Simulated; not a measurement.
# Phonons of Bi2Te3 (Tellurobismuthite, R-3m) against volume, part 2 of 2

Wanted: Grüneisen parameters and pressure coefficients of the modes of Bi2Te3 (Tellurobismuthite, R-3m).

DFT PBEsol+D3(BJ), scalar-relativistic, plane waves, PAW; PAW set soft_1.

So far, highest optical mode at the zone centre (no LO-TO term) (cm⁻¹): step 4 (zone-centre response at rest) 145; step 6 (volume ratio 1.06) 138.

### Step 8. Modes of this member: 0.92 times the volume at rest

The zone-centre modes follow for 0.92 times the volume at rest.

Contents of input.yaml:

```yaml
crystal:
  lattice:
    - [2.0919397871, 1.2077819992, 9.6656484391]
    - [-2.0919397871, 1.2077819992, 9.6656484391]
    - [0.0, -2.4155639985, 9.6656484391]
  atoms:
    - { symbol: Te, position: [1.0, 0.0, 0.0] }
    - { symbol: Te, position: [0.2049562459, 0.2049562459, 0.2049562459] }
    - { symbol: Te, position: [0.7950437541, 0.7950437541, 0.7950437541] }
    - { symbol: Bi, position: [0.401207517, 0.401207517, 0.401207517] }
    - { symbol: Bi, position: [0.598792483, 0.598792483, 0.598792483] }
kpoints:
  mp_grid: { grid: [9, 9, 9] }
hamiltonian:
  xc: pbesol
  dispersion: d3bj
  pseudopotentials: { kind: paw, paw: { folder: soft_1 }, xc_functional: pbe }
scf:
  occupations: { method: gaussian, width: 0.01 }
output:
  eigenvalues: true
phonons:
  method: dfpt
```

Run with:

```console
$ dft run input.yaml --threads 8 --pin off --max-ram 16384MiB --backend cpu --events-out ev --progress --plain --runs-dir out
```

It took 6.2 min on 8 threads of Arm Neoverse V1, shared host; peak memory 4.6 GiB; 48 min of CPU time.

Numbers from this step:

```
sum-rule residual before enforcement                    : 1.92e-4 eV/Å²
highest optical mode at the zone centre (no LO-TO term) : 159.5 cm⁻¹
lowest optical zone-centre mode                         : 54.85 cm⁻¹
```

Without the LO-TO term. Patterns of degenerate modes are one choice out of their space. The modes at Γ (shares of kinetic energy by element, %):

```
mode  frequency (cm⁻¹)  symmetry  Te %  Bi %
   1               0.0  acoustic    48    52
   2               0.0  acoustic    48    52
   3               0.0  acoustic    48    52
   4              54.9        Eg    24    76
   5              54.9        Eg    24    76
   6              86.0       A1g    37    63
   7              93.7        Eu    55    45
   8              93.7        Eu    55    45
   9             109.7        Eu    97     3
  10             109.7        Eu    97     3
  11             121.5       A2u    93     7
  12             130.8        Eg    76    24
  13             130.8        Eg    76    24
  14             142.0       A2u    59    41
  15             159.5       A1g    63    37
```

Without the LO-TO term the lowest optical mode is real, 54.9 cm⁻¹, and the highest lies at 159.5 cm⁻¹.

For the highest optical mode at the zone centre (no LO-TO term), step 4 gave 145 cm⁻¹; this run, with volume ratio 0.92, gives 160 cm⁻¹ (+10 %).

### Step 9. All members side by side

The members are set side by side, also those not shown above.

Each row is one cell with its response, relaxed at fixed volume as far as symmetry leaves anything free; energies are extrapolated to zero smearing, and E0 is that at rest; members with a gap under 0.05 eV are left out; shape and atoms are relaxed in each cell where symmetry leaves them free; all runs use 9×9×9 k points and Gaussian smearing of 0.01 eV. State of the crystal along the series:

```
volume ratio  V (Å³/atom)  pressure (GPa)  E - E0 (meV/atom)  first cell vector (Å)  third cell vector (Å)  gap on mesh (eV)
        0.92        29.31           5.072              36.92                  9.963                  9.963            0.1924
        0.94        29.94           3.557              19.82                  10.01                  10.01            0.1874
        0.96        30.58           2.214              8.399                  10.06                  10.06            0.1825
        0.98        31.22           1.032              1.996                  10.12                  10.12            0.1796
        0.99        31.54          0.4962             0.4855                  10.15                  10.15            0.1787
           1        31.85       -0.002631                  0                  10.18                  10.18            0.1795
        1.02        32.49         -0.8923              1.823                  10.26                  10.26            0.1846
        1.04        33.13          -1.643               6.91                  10.34                  10.34            0.1977
        1.06        33.77          -2.248              14.69                  10.44                  10.44            0.2234
```

Each mode is tracked from rest by its pattern, and modes that stay within 0.3 cm⁻¹ of each other stand once; members with a gap under 0.05 eV are left out; shape and atoms are relaxed in each cell where symmetry leaves them free; all runs use 9×9×9 k points and Gaussian smearing of 0.01 eV. Optical modes along the series:

| V (Å³/atom) | mode 4 Eg (cm⁻¹) | mode 6 A1g (cm⁻¹) | mode 7 Eu (cm⁻¹) | mode 9 Eu (cm⁻¹) | mode 11 A2u (cm⁻¹) | mode 12 Eg (cm⁻¹) | mode 14 A2u (cm⁻¹) | mode 15 A1g (cm⁻¹) |
| --- | --- | --- | --- | --- | --- | --- | --- | --- |
| 29.31 | 54.85 | 85.97 | 93.72 | 109.7 | 121.5 | 130.8 | 142 | 159.5 |
| 29.94 | 52.58 | 82.07 | 89.61 | 107.9 | 117.7 | 127.3 | 139.2 | 155.3 |
| 30.58 | 50.32 | 78.2 | 85.54 | 106.2 | 114.2 | 123.9 | 136.6 | 151.4 |
| 31.22 | 48.1 | 74.37 | 81.59 | 104.6 | 111.1 | 120.6 | 134.3 | 147.9 |
| 31.54 | 47.03 | 72.49 | 79.66 | 103.8 | 109.7 | 119 | 133.2 | 146.3 |
| 31.85 | 45.95 | 70.6 | 77.79 | 103 | 108.3 | 117.4 | 132.2 | 144.8 |
| 32.49 | 43.87 | 66.87 | 74.31 | 101.6 | 106.1 | 114.4 | 130.5 | 142.1 |
| 33.13 | 41.91 | 63.24 | 71.19 | 100.4 | 104.4 | 111.7 | 129.1 | 139.9 |
| 33.77 | 40.11 | 59.79 | 68.64 | 99.34 | 103.3 | 109.2 | 128.2 | 138.2 |

From cubic fits (parabolas where under five rows exist) of ln ω and P against ln V through the rows within about 4 % of rest: γ = −d ln ω / d ln V and dω/dP = γ ω / B. Slopes at rest:

| mode | fitted frequency at rest (cm⁻¹) | Grüneisen parameter γ | dω/dP (cm⁻¹/GPa) |
| --- | --- | --- | --- |
| mode 4 Eg | 45.9 | 2.31 | 2.21 |
| mode 6 A1g | 70.6 | 2.66 | 3.91 |
| mode 7 Eu | 77.8 | 2.35 | 3.8 |
| mode 9 Eu | 103 | 0.72 | 1.54 |
| mode 11 A2u | 108.4 | 1.16 | 2.61 |
| mode 12 Eg | 117.4 | 1.31 | 3.2 |
| mode 14 A2u | 132.2 | 0.72 | 1.97 |
| mode 15 A1g | 144.8 | 1 | 3.03 |

### Step 10. Outcome

```json
{
 "members": "9",
 "highest optical mode at the zone centre (no LO-TO term), at rest": "144.8 cm⁻¹",
 "bulk modulus at rest": "48.1 GPa",
 "mode 11 A2u, γ": "1.16",
 "mode 12 Eg, γ": "1.31",
 "mode 14 A2u, γ": "0.72",
 "mode 15 A1g, γ": "1.00"
}
```

The series spans -2.2 to 5.1 GPa, and the slope at rest gives a bulk modulus of 48 GPa. Among the modes in the table of slopes γ runs from 0.72 (mode 9 Eu) to 2.66 (mode 6 A1g). One k mesh and one cutoff serve the ground states and modes of all volumes. At volume ratio 0.9 the gap on the mesh is under 0.05 eV, where mesh and smearing no longer suit, so this member is left out. These are harmonic frequencies at zero temperature: anharmonic shifts, linewidths and thermal expansion are left out. Spin-orbit coupling is left out, which can matter for the heavy elements here. In the phonons the program holds the C6 weights of the dispersion term fixed, leaving out their change with coordination. The PAW files were made for PBE; the program adapts parts of them to the functional of the run, but their partial waves stay those of PBE, an approximation that was not tested in this session. Only the zone centre was solved, so an instability at another wavevector cannot show here.

Calculation against experiment:

| quantity | measured | PBEsol+D3(BJ), PAW; PAW set soft_1 |
| --- | --- | --- |
| lattice constant a (Å) | 4.383 | 4.316 (-1.5 %) |
| lattice constant c (Å) | 30.487 | 29.621 (-2.8 %) |
| Raman mode, Eg (low) (cm⁻¹) | 35.8 | 46 (+28.4 %) |
| Raman mode, A1g (low) (cm⁻¹) | 62.5 | 71 (+13.0 %) |
| Raman mode, Eg (high) (cm⁻¹) | 103 | 117 (+14.0 %) |
| Raman mode, A1g (high) (cm⁻¹) | 134 | 145 (+8.1 %) |
| infrared mode, Eu infrared-active phonon … (cm⁻¹) | 57 | 78 (+37.2 %) |

Measured values from pmc:4431390 (2015), arxiv:1811.12168 (2018) and arxiv:1905.01429 (2019).

Verdict: Measured modes were matched to the nearest mode of that symmetry; at PBEsol+D3(BJ), PAW; PAW set soft_1, 5 of them have a partner, and the computed frequencies miss them by 20.1 % on average (mean signed +20.1 %), which is a clear miss. The lattice constant a is off by -1.5 %: a clear miss. The lattice constant c is off by -2.8 %: a clear miss. The grades are ours: good and fair within 0.7 and 1.5 % for the lattice constant a, 0.8 and 2 % for the lattice constant c, 3 and 7 % for the Raman mode and 3 and 7 % for the infrared mode. Zero-point motion and thermal expansion (measured at up to 300 K) are not in the computed lattice constants, Raman mode and infrared mode.

[Logs are printed without paths, hosts, clocks, repeated set-up lines and the standing remarks that a program may print on its own settings, such as how far it seeks lower states.]

[Hosts, paths, dates, database ids (printed as entryN), source tags and the programs' standing remarks are cut or masked in the printed files.]
